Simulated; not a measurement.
# Charge state −1 of Au_Sr in SrO (Fm-3m)

Aim: the structure, spin and electronic states of Au_Sr in SrO (Fm-3m) with charge −1. The model is a cell of 54 host atoms with 1 Sr taken out and 1 Au put in.

Program: an electronic-structure code. Level of theory: plane-wave PAW DFT, r2SCAN; relaxation and single points of a defect supercell at fixed charge in a uniform background. Results are calculated unless marked as measured.

### 1. The starting structure

The cell holds 54 atoms: 26 Sr, 27 O and 1 Au. Its edges and angles: a = 10.947 Å, b = 10.947 Å, c = 10.947 Å, α = 60.0°, β = 60.0°, γ = 60.0°. It derives from SrO (space group Fm-3m). Nearest the centre at fractional (0.500, 0.500, 0.500): Au27 at 0.00 Å, O30 at 2.58 Å, O36 at 2.58 Å, O52 at 2.58 Å, O48 at 2.58 Å, O46 at 2.58 Å, O34 at 2.58 Å, Sr11 at 3.65 Å. The cell carries charge −1.

Structure file:

```xyz
54
Lattice="0.0000 7.7404 7.7404 7.7404 0.0000 7.7404 7.7404 7.7404 0.0000" Properties=species:S:1:pos:R:3 pbc="T T T"
Sr    2.5801    2.5801    2.5801
O     0.0000    0.0000    0.0000
Sr    5.1603    5.1603    2.5801
O     2.5801    2.5801    0.0000
Sr    7.7404    7.7404    2.5801
O     5.1603    5.1603    0.0000
Sr    5.1603    2.5801    5.1603
O     2.5801    0.0000    2.5801
Sr    7.7404    5.1603    5.1603
O     5.1603    2.5801    2.5801
Sr   10.3205    7.7404    5.1603
O     7.7404    5.1603    2.5801
Sr    7.7404    2.5801    7.7404
O     5.1603    0.0000    5.1603
Sr   10.3205    5.1603    7.7404
O     7.7404    2.5801    5.1603
Sr   12.9007    7.7404    7.7404
O    10.3205    5.1603    5.1603
Sr    2.5801    5.1603    5.1603
O     0.0000    2.5801    2.5801
Sr    5.1603    7.7404    5.1603
O     2.5801    5.1603    2.5801
Sr    7.7404   10.3205    5.1603
O     5.1603    7.7404    2.5801
Sr    5.1603    5.1603    7.7404
O     2.5801    2.5801    5.1603
Au    7.7404    7.7404    7.7404
O     5.1603    5.1603    5.1603
Sr   10.3205   10.3205    7.7404
O     7.7404    7.7404    5.1603
Sr    7.7404    5.1603   10.3205
O     5.1603    2.5801    7.7404
Sr   10.3205    7.7404   10.3205
O     7.7404    5.1603    7.7404
Sr   12.9007   10.3205   10.3205
O    10.3205    7.7404    7.7404
Sr    2.5801    7.7404    7.7404
O     0.0000    5.1603    5.1603
Sr    5.1603   10.3205    7.7404
O     2.5801    7.7404    5.1603
Sr    7.7404   12.9007    7.7404
O     5.1603   10.3205    5.1603
Sr    5.1603    7.7404   10.3205
O     2.5801    5.1603    7.7404
Sr    7.7404   10.3205   10.3205
O     5.1603    7.7404    7.7404
Sr   10.3205   12.9007   10.3205
O     7.7404   10.3205    7.7404
Sr    7.7404    7.7404   12.9007
O     5.1603    5.1603   10.3205
Sr   10.3205   10.3205   12.9007
O     7.7404    7.7404   10.3205
Sr   12.9007   12.9007   12.9007
O    10.3205   10.3205   10.3205
```

Known beforehand: the electronic dielectric constant, 3.86, and the static one, 21.43, computed on the host (DFPT, PBEsol, on the r2SCAN cell), and a cell off the functional's own equilibrium shifts the ionic part.

The cell's shortest repeat is 10.9 Å.

### 2. Relaxing the atoms, r2SCAN

Each atom starts 0.05 Å or so off its site in a random direction: a symmetric start keeps its symmetry, and would miss off-centre moves and Jahn–Teller distortions. Forces are taken at one point at (¼, ¼, ¼). The cell holds 1 electron more than the neutral one, with a uniform background that keeps it neutral on the whole.

The input, qm1.relax/input.yaml:

```yaml
crystal:
  lattice:
    - [0.0, 2.58013597, 2.58013597]
    - [2.58013597, 0.0, 2.58013597]
    - [2.58013597, 2.58013597, 0.0]
  atoms:
    - { symbol: Sr, position: [0.5, 0.5, 0.5] }
    - { symbol: O, position: [0.0, 0.0, 0.0] }
  supercell: [3, 3, 3]
  defects: [{ substitution: { at: 26, symbol: Au } }]
total_charge: -1
basis:
  ecutwfc: 500
  xc_grid: 2
hamiltonian:
  xc: r2scan
  pseudopotentials: { kind: paw, paw: { folder: soft_1 } }
kpoints:
  mp_grid: { grid: [1, 1, 1], shift: [0.25, 0.25, 0.25] }
scf:
  occupations: { method: fixed }
  max_iter: 80
output:
  forces: true
  charged_corrections: { epsilon: 3.86, static_epsilon: 21.43 }
relax:
  f_tol: 0.02
  max_steps: 80
  random_displacement: { amplitude: 0.05, seed: 77 }
checkpoint:
  write: "../qm1.relax.run"
  compress: false
  write_wavefunctions: true
  write_every: 100000
```

Command:

```console
$ dft run input.yaml --threads 4 --pin off --max-ram 15073MiB --backend cpu --events-out ev --progress --plain --runs-dir out
```

Numbers of over 12 decimals in the logs are rounded to 6 here.

Output:

```text
[... repeated set-up lines and file paths are left out, and long positions are rounded to six places ...]
Engine: dft, aarch64-unknown-linux-gnu
Pseudopotentials: kind: paw
Pseudopotential: Sr, paw, valence charge 10, recommended cutoff 500 eV (meta_gga), soft_1/Sr.paw
Pseudopotential: O, paw, valence charge 6, recommended cutoff 500 eV (meta_gga), soft_1/O.paw
Pseudopotential: Au, paw, valence charge 19, recommended cutoff 500 eV (meta_gga), soft_1/Au.paw
Functional definition: r2SCAN
  parameter k0 = 0.174
  parameter k1 = 0.065
  parameter a1 = 4.9479
  exchange = r2scan_x(k0 = k0, k1 = k1, a1 = a1)
  correlation = r2scan_c
Crystal: 54 atoms, lattice volume = 927.516 Å³
Basis set: ecut = 500 eV, 23505 PW (Γ), exchange–correlation on 160×160×160 points (8 copies of the dense FFT grid, shifted against one another)
Bands: 275, of which v1, the nominal top of the filled ones, is band 221 counted from 1 (220 counted from 0)
Symmetry: 1 space group operations
k-points: 1
Non-local potential: Sr, projectors of the file, l = 0: 3, l = 1: 2, l = 2: 2
Non-local potential: O, projectors of the file, l = 0: 2, l = 1: 2, l = 2: 1
Non-local potential: Au, projectors of the file, l = 0: 3, l = 1: 2, l = 2: 2, l = 3: 1
PAW form: soft (Blöchl's): semilocal exchange-correlation on the pseudo side does not see the compensation charge
PAW frozen core: Sr, regenerated for the run's functional (the file was generated under x = pbe(κ = 0.804, μ = 0.219515), c = pbe(β = 0.066725))
PAW frozen core: O, regenerated for the run's functional (the file was generated under x = pbe(κ = 0.804, μ = 0.219515), c = pbe(β = 0.066725))
PAW frozen core: Au, regenerated for the run's functional (the file was generated under x = pbe(κ = 0.804, μ = 0.219515), c = pbe(β = 0.066725))
PAW one-centre angular grid: Sr, 302 points (default); XC on 160 Gauss nodes
PAW one-centre angular grid: O, 302 points (default); XC on 160 Gauss nodes
PAW one-centre angular grid: Au, 590 points (default); XC on 160 Gauss nodes
Initial density: superposition of atomic densities (chi_scale 0.1, normalization cell, long waves kept (reshape's long-wave potential 0.24 eV rms))
Initial wavefunctions: pseudopotential atomic-orbital guess
Functional: x = r2scan, c = r2scan; τ floored in thin density (d = 2e-4 eV/Å³)
SCF iter   1: F=—  HF=-121082.427991 eV  |F-HF|=—  |Δ(HF+E_count)|=         —  Δρ=1.61e-1  dr2=8.42e2  dr2_τ=1.98e1  ethr=3.10e-3  ⟨swp⟩=9.0  Hψ=984  notcnv=0  defer=52
preconditioner: auto → Resta (q_TF=auto, 2.411 Å⁻¹)  ε∞=3.3  [insulator: Δε(μ)=0.053 eV  Ē_g=15.779 eV  n_scr=228 (ndim 8)  ℏωp=23.8 eV  f_vac=0.000  ε∞_Penn≈3.3]
SCF iter   2: F=—  HF=-121085.833250 eV  |F-HF|=—  |Δ(HF+E_count)|=    3.41e0  Δρ=1.07e-1  dr2=2.51e2  dr2_τ=4.48e1  ethr=3.10e-3  ⟨swp⟩=11.0  Hψ=1927  notcnv=0  defer=51
SCF iter   3: F=—  HF=-121040.095046 eV  |F-HF|=—  |Δ(HF+E_count)|=    4.57e1  Δρ=5.65e-2  dr2=5.82e1  dr2_τ=2.45e0  ethr=3.10e-3  ⟨swp⟩=14.0  Hψ=1582  notcnv=0  defer=50
SCF iter   4: F=—  HF=-121029.655369 eV  |F-HF|=—  |Δ(HF+E_count)|=    1.04e1  Δρ=3.22e-2  dr2=2.26e1  dr2_τ=6.78e-1  ethr=3.10e-3  ⟨swp⟩=5.0  Hψ=529  notcnv=0  defer=52
SCF iter   5: F=—  HF=-121024.088576 eV  |F-HF|=—  |Δ(HF+E_count)|=    5.57e0  Δρ=9.90e-3  dr2=1.54e0  dr2_τ=6.42e-2  ethr=3.10e-3  ⟨swp⟩=7.0  Hψ=537  notcnv=0  defer=51
SCF iter   6: F=—  HF=-121023.916241 eV  |F-HF|=—  |Δ(HF+E_count)|=   1.72e-1  Δρ=5.79e-3  dr2=3.49e-1  dr2_τ=2.71e-2  ethr=3.49e-4  ⟨swp⟩=5.0  Hψ=393  notcnv=0  defer=52
SCF iter   7: F=—  HF=-121023.896041 eV  |F-HF|=—  |Δ(HF+E_count)|=   2.02e-2  Δρ=4.64e-3  dr2=1.69e-1  dr2_τ=1.79e-2  ethr=7.90e-5  ⟨swp⟩=6.0  Hψ=488  notcnv=0  defer=52
SCF iter   8: F=—  HF=-121023.869601 eV  |F-HF|=—  |Δ(HF+E_count)|=   2.64e-2  Δρ=1.20e-3  dr2=2.17e-2  dr2_τ=7.56e-4  ethr=3.81e-5  ⟨swp⟩=3.0  Hψ=404  notcnv=0  defer=52
SCF iter   9: F=—  HF=-121023.865801 eV  |F-HF|=—  |Δ(HF+E_count)|=   3.80e-3  Δρ=4.95e-4  dr2=2.86e-3  dr2_τ=2.08e-4  ethr=4.91e-6  ⟨swp⟩=6.0  Hψ=459  notcnv=0  defer=52
SCF iter  10: F=—  HF=-121023.866965 eV  |F-HF|=—  |Δ(HF+E_count)|=   1.16e-3  Δρ=2.22e-4  dr2=4.46e-4  dr2_τ=3.33e-5  ethr=6.46e-7  ⟨swp⟩=4.0  Hψ=472  notcnv=0  defer=52
SCF iter  11: F=—  HF=-121023.866919 eV  |F-HF|=—  |Δ(HF+E_count)|=   4.61e-5  Δρ=6.19e-5  dr2=4.45e-5  dr2_τ=4.56e-6  ethr=1.01e-7  ⟨swp⟩=3.0  Hψ=449  notcnv=0  defer=52
SCF iter  12: F=—  HF=-121023.866917 eV  |F-HF|=—  |Δ(HF+E_count)|=   1.51e-6  Δρ=3.33e-5  dr2=1.47e-5  dr2_τ=1.05e-6  ethr=2.26e-9  ⟨swp⟩=5.0  Hψ=995  notcnv=0
SCF iter  13: F=-121023.866914 eV  HF=-121023.866914 eV  |F-HF|=1.13e-7  |Δ(HF+E_count)|=   3.03e-6  Δρ=7.79e-6  dr2=5.39e-7  dr2_τ=5.38e-8  ethr=2.26e-9  ⟨swp⟩=6.0  Hψ=896  notcnv=0
SCF 1 converged in 13 iterations: F = -121023.866914 eV  dr2 = 5.39e-7
  greatest PAW one-centre occupation: 1.001 electrons in one spin orbital (limit 2), on the Au atom at site 26 (counted from 0), in its partial waves of l = 1
relax step   1: F+E_penalty+E_count = -121023.86691432 eV  Δ(F+E_penalty+E_count) = +0.000e0 eV  max|allowed force component| = 1.546e0 eV/Å  Δτ_max = 0.0000 Å  (13 SCF iters, dr2 threshold 1.00e-5 eV, accepted)
[... the SCF cycles and remarks between the steps are left out from here to the last step ...]
relax step   2: F+E_penalty+E_count = -121024.50868467 eV  Δ(F+E_penalty+E_count) = -6.418e-1 eV  max|allowed force component| = 1.124e0 eV/Å  Δτ_max = 0.1950 Å  (7 SCF iters, dr2 threshold 1.00e-4 eV, accepted)
relax step   3: F+E_penalty+E_count = -121025.25892001 eV  Δ(F+E_penalty+E_count) = -7.502e-1 eV  max|allowed force component| = 2.323e-1 eV/Å  Δτ_max = 0.1354 Å  (7 SCF iters, dr2 threshold 7.90e-5 eV, accepted)
relax step   4: F+E_penalty+E_count = -121025.29248956 eV  Δ(F+E_penalty+E_count) = -3.357e-2 eV  max|allowed force component| = 3.991e-2 eV/Å  Δτ_max = 0.0504 Å  (7 SCF iters, dr2 threshold 3.37e-6 eV, accepted)
relax step   5: F+E_penalty+E_count = -121025.29698150 eV  Δ(F+E_penalty+E_count) = -4.492e-3 eV  max|allowed force component| = 5.770e-2 eV/Å  Δτ_max = 0.0848 Å  (9 SCF iters, accepted)
relax step   6: F+E_penalty+E_count = -121025.30346546 eV  Δ(F+E_penalty+E_count) = -6.484e-3 eV  max|allowed force component| = 1.139e-1 eV/Å  Δτ_max = 0.1994 Å  (9 SCF iters, accepted)
relax step   7: F+E_penalty+E_count = -121025.30872853 eV  Δ(F+E_penalty+E_count) = -5.263e-3 eV  max|allowed force component| = 6.358e-2 eV/Å  Δτ_max = 0.0144 Å  (5 SCF iters, dr2 threshold 1.30e-5 eV, accepted)
[...]
relax step  23: F+E_penalty+E_count = -121025.33897357 eV  Δ(F+E_penalty+E_count) = -1.844e-2 eV  max|allowed force component| = 4.763e-2 eV/Å  Δτ_max = 0.0930 Å  (7 SCF iters, dr2 threshold 6.83e-6 eV, accepted)
relax step  24: F+E_penalty+E_count = -121025.34524889 eV  Δ(F+E_penalty+E_count) = -6.275e-3 eV  max|allowed force component| = 5.142e-2 eV/Å  Δτ_max = 0.0632 Å  (7 SCF iters, dr2 threshold 7.54e-7 eV, accepted)
relax step  25: F+E_penalty+E_count = -121025.35552815 eV  Δ(F+E_penalty+E_count) = -1.028e-2 eV  max|allowed force component| = 1.686e-1 eV/Å  Δτ_max = 0.1999 Å  (8 SCF iters, dr2 threshold 8.78e-7 eV, accepted)
relax step  26: F+E_penalty+E_count = -121025.35229951 eV  Δ(F+E_penalty+E_count) = +3.229e-3 eV  max|allowed force component| = 1.110e-1 eV/Å  Δτ_max = 0.0621 Å  (6 SCF iters, dr2 threshold 2.84e-5 eV, rejected (line search))
SCF iter   1: F=—  HF=-121025.190752 eV  |F-HF|=—  |Δ(HF+E_count)|=         —  Δρ=1.97e-3  dr2=3.61e-2  dr2_τ=4.06e-1  ethr=6.14e-5  ⟨swp⟩=6.0  Hψ=694  notcnv=0  defer=52
SCF iter   2: F=—  HF=-121025.360833 eV  |F-HF|=—  |Δ(HF+E_count)|=   1.70e-1  Δρ=9.45e-4  dr2=9.21e-3  dr2_τ=7.83e-4  ethr=8.18e-6  ⟨swp⟩=4.0  Hψ=604  notcnv=0  defer=52
SCF iter   3: F=—  HF=-121025.359163 eV  |F-HF|=—  |Δ(HF+E_count)|=   1.67e-3  Δρ=3.82e-4  dr2=1.12e-3  dr2_τ=2.80e-4  ethr=2.08e-6  ⟨swp⟩=3.0  Hψ=531  notcnv=0  defer=52
SCF iter   4: F=—  HF=-121025.359188 eV  |F-HF|=—  |Δ(HF+E_count)|=   2.44e-5  Δρ=1.44e-4  dr2=1.43e-4  dr2_τ=1.60e-5  ethr=2.53e-7  ⟨swp⟩=2.0  Hψ=446  notcnv=0  defer=51
SCF iter   5: F=—  HF=-121025.359252 eV  |F-HF|=—  |Δ(HF+E_count)|=   6.40e-5  Δρ=6.77e-5  dr2=3.69e-5  dr2_τ=5.11e-6  ethr=3.24e-8  ⟨swp⟩=2.0  Hψ=445  notcnv=0  defer=50
SCF iter   6: F=—  HF=-121025.360990 eV  |F-HF|=—  |Δ(HF+E_count)|=   1.74e-3  Δρ=1.84e-5  dr2=3.66e-6  dr2_τ=3.77e-7  ethr=8.35e-9  ⟨swp⟩=2.0  Hψ=445  notcnv=0  defer=50
SCF iter   7: F=—  HF=-121025.360991 eV  |F-HF|=—  |Δ(HF+E_count)|=   3.32e-7  Δρ=9.26e-6  dr2=6.37e-7  dr2_τ=7.61e-8  ethr=8.28e-10  ⟨swp⟩=2.0  Hψ=443  notcnv=0  defer=50
SCF iter   8: F=—  HF=-121025.360991 eV  |F-HF|=—  |Δ(HF+E_count)|=   8.06e-8  Δρ=4.01e-6  dr2=1.20e-7  dr2_τ=1.73e-8  ethr=1.44e-10  ⟨swp⟩=2.0  Hψ=444  notcnv=0  defer=50
SCF iter   9: F=-121025.360991 eV  HF=-121025.360991 eV  |F-HF|=1.38e-9  |Δ(HF+E_count)|=   1.04e-8  Δρ=9.81e-7  dr2=8.34e-9  dr2_τ=5.99e-10  ethr=2.26e-11  ⟨swp⟩=5.0  Hψ=892  notcnv=0
SCF 27 converged in 9 iterations: F = -121025.360991 eV  dr2 = 8.34e-9
relax step  27: F+E_penalty+E_count = -121025.36099089 eV  Δ(F+E_penalty+E_count) = -5.463e-3 eV  max|allowed force component| = 9.874e-3 eV/Å  Δτ_max = 0.0290 Å  (9 SCF iters, accepted)
NSCF: frozen V_eff on 1 k-points
the band table was solved once a step of the walk had ended and its energy, with any forces and stress, was formed, with the checks that follow a solve (1448 applications of the Hamiltonian). They found nothing against the state; [...]
iter 1 solved again at ethr=1.91e-12 eV; its pass at ethr=3.10e-3 eV (dr2=8.43e-9 eV) is discarded
SCF iter   1: F=—  HF=-121025.360991 eV  |F-HF|=—  |Δ(HF+E_count)|=         —  Δρ=9.81e-7  dr2=8.34e-9  dr2_τ=5.98e-10  ethr=1.91e-12  ⟨swp⟩=2.0  Hψ=961  notcnv=0
SCF iter   2: F=-121025.360991 eV  HF=-121025.360991 eV  |F-HF|=5.09e-10  |Δ(HF+E_count)|=  6.26e-10  Δρ=5.08e-7  dr2=2.18e-9  dr2_τ=2.13e-10  ethr=1.89e-12  ⟨swp⟩=4.0  Hψ=665  notcnv=0
SCF 28 converged in 2 iterations: F = -121025.360991 eV  dr2 = 2.18e-9
NSCF: frozen V_eff on 1 k-points
the band table was solved once a step of the walk had ended and its energy, with any forces and stress, was formed, with the checks that follow a solve (974 applications of the Hamiltonian). They found nothing against the state; [...]
SCF converged after 2 iterations
Free energy (F): -121025.360991 eV
Harris-Foulkes:  -121025.360991 eV  (|F-HF|=5.09e-10)
Internal energy: -121025.360991 eV  (E = F + TS)
E sigma→0 (E₀):  -121025.360991 eV
Fermi energy:    7.948730 eV
--- Per-component energies (eV) ---
  E_band       = -2262.629951
  E_kinetic    = 11311.510877
  E_local      = -26607.479613  (includes V_loc(G=0)·N_el)
  E_nonlocal   = 7546.864263
  E_hartree    = 7686.467506
  E_xc         = -6475.708525
  E_vxc        = -7577.369133  (∫ρ·V_xc dr)
  E_paw        = -84705.727617  (= ΣΔE_a)
  E_vpaw       = -2747.898033  (= ΣTr[D̂ρ^β])
  E_aug_tail   = 0.007314  (compensation charges beyond the density's cutoff)
  E_vtau       = 438.799271  (kinetic-family band-sum trace: ∫τ·v_τ [+ j·A + Jᵃ·Aᵃ] dr)
  E_ewald      = -29776.459396
  E_core_change = -4.835800  (= ΣΔE_core)
  E_smearing   = -0.000000  (= −TS)
  E_closure    = -0.000000  (closes the sum)
  E_deformation_potential = -18.462180  (in the stress; not in F)
  Σ components = -121025.360991   (vs F -121025.360991, Δ=0.00e0)
--- Forces (eV/Å), atoms counted from 1 ---
  atom   1  Sr     0.00323153    -0.00010187     0.00221211
  atom   2  O      0.00173496     0.00058930     0.00196939
  [... 6 atoms left out ...]
  atom   9  Sr    -0.00020380    -0.00008662     0.00025213
  [... 1 atom left out ...]
  atom  11  Sr    -0.00113939     0.00242443    -0.00033586
  [... 3 atoms left out ...]
  atom  15  Sr     0.00187161     0.00066182     0.00216413
  [... 11 atoms left out ...]
  atom  27  Au     0.00245690    -0.00615940     0.00173079
  [... 2 atoms left out ...]
  atom  30  O      0.00140217    -0.00040576     0.00092381
  [... 3 atoms left out ...]
  atom  34  O     -0.00339149    -0.00180044    -0.00358194
  [... 1 atom left out ...]
  atom  36  O     -0.00978018     0.00238358     0.00416331
  [... 9 atoms left out ...]
  atom  46  O      0.00105377    -0.00033583     0.00124981
  [... 1 atom left out ...]
  atom  48  O     -0.00194237     0.00261811    -0.00211294
  [... 3 atoms left out ...]
  atom  52  O      0.00409167     0.00234464    -0.00859362
  [... 2 atoms left out ...]
  max |Σ_I F_I| component: 5.02e-3 eV/Å
--- Charged-cell corrections in eV (Makov–Payne, q = -1.000 e, ε = 21.430) ---
  F (periodic)     = -121025.360991  (uncorrected; the corrections below are reported, never added to it)
  E_corr1          = +0.099502  (monopole, q²α_M/2εL)
  F Makov-Payne    = -121025.261489  (F + E_corr1; no measured alignment; for a localised charge, not one spread in a band: unchecked)
  no potential alignment in this run, which stands beside a crystal: run the host's input off dft write-host-input, and read the two finished runs by dft place-levels (neither reads a slab, a wire or a sheet, whose cell leaves a vacuum)
--- Band table (eV) ---
  k-point 0: bands = ["-97.9321", "-48.8925", "-48.6657", "-48.6650", [... 267 left out ...] "15.6049", "15.6076", "15.6676", "15.6813"]
--- Relaxed structure (27 steps of the walk, 25 accepted, 0 SCFs on fresh bases) ---
  F+E_penalty+E_count = -121025.36099089 eV   max|allowed force component| = 9.874e-3 eV/Å
  atoms:
    - { symbol: Sr, position: [0.167196, 0.164294, 0.166389] }
    - { symbol: O, position: [0.000622, -0.008426, -0.000187] }
    [... 6 atoms left out ...]
    - { symbol: Sr, position: [0.174273, 0.499207, 0.500233] }
    [... 1 atom left out ...]
    - { symbol: Sr, position: [0.170102, 0.492419, 0.830167] }
    [... 3 atoms left out ...]
    - { symbol: Sr, position: [0.170068, 0.830557, 0.495946] }
    [... 11 atoms left out ...]
    - { symbol: Au, position: [0.500466, 0.587928, 0.499629] }
    [... 2 atoms left out ...]
    - { symbol: O, position: [0.319746, 0.317480, 0.680454] }
    [... 3 atoms left out ...]
    - { symbol: O, position: [0.319878, 0.678461, 0.319041] }
    [... 1 atom left out ...]
    - { symbol: O, position: [0.320545, 0.662678, 0.679842] }
    [... 9 atoms left out ...]
    - { symbol: O, position: [0.681292, 0.317490, 0.318906] }
    [... 1 atom left out ...]
    - { symbol: O, position: [0.681240, 0.317357, 0.680402] }
    [... 3 atoms left out ...]
    - { symbol: O, position: [0.680669, 0.662683, 0.319720] }
    [... 2 atoms left out ...]
```

The job ended after 8.6 min (4 threads of Arm Neoverse V2, shared host; peak memory 2.3 GiB).

Step by step (22 of 27):

```tsv
step	energy less that of the first step (eV)	largest force component (eV/Å)
1	0.0000	1.5461
2	-0.6418	1.1242
3	-1.3920	0.2323
5	-1.4301	0.0577
6	-1.4366	0.1139
7	-1.4418	0.0636
8	-1.4464	0.0203
10	-1.4471	0.0043
11	-1.4471	0.0043
12	-1.4471	0.0027
13	-1.4471	0.0019
15	-1.4472	0.0035
16	-1.4472	0.0031
17	-1.4473	0.0036
18	-1.4473	0.0057
20	-1.4483	0.0242
21	-1.4516	0.0525
22	-1.4536	0.0826
23	-1.4721	0.0476
25	-1.4886	0.1686
26	-1.4854	0.1110
27	-1.4941	0.0099
```

Relaxation steps 19, 26 were tried and not accepted.

The atoms that moved most (Å, from the sites as typed, ahead of the random displacement, the mean shift of all atoms taken out):

```tsv
atom	dx	dy	dz	length
Au27	0.682	-0.001	0.682	0.965
O30	-0.012	0.000	-0.230	0.230
O46	-0.230	0.000	-0.012	0.230
O48	-0.013	0.217	-0.013	0.218
O34	-0.015	-0.217	-0.015	0.218
Sr33	0.136	0.001	0.136	0.192
O36	0.075	0.001	-0.132	0.152
O52	-0.132	0.001	0.075	0.152
```

The largest force component ends at 0.0099 eV/Å, within the tolerance of 0.02 eV/Å. The energy fell by 1.49 eV, counted from the randomly displaced start.

Neighbours of Au27 at the end:

```tsv
atom	distance (Å)
O52	2.135
O36	2.135
Sr33	2.877
O34	2.964
O48	2.966
Sr15	3.251
Sr31	3.251
Sr29	3.253
Sr45	3.253
```

[end of part 1 of 2]

[Logs are printed without paths, hosts, clocks, repeated set-up lines and the standing remarks that a program may print on its own settings, such as how far it seeks lower states.]

[Hosts, paths, dates, database ids (printed as entryN), source tags and the programs' standing remarks are cut or masked in the printed files.]

[A defect's name tells the site on which it was built; relaxed atoms can leave that site.]

[For some hosts the program warned that the k-mesh of the response run may be too coarse for force constants and the static dielectric constant; such warnings are not shown here.]
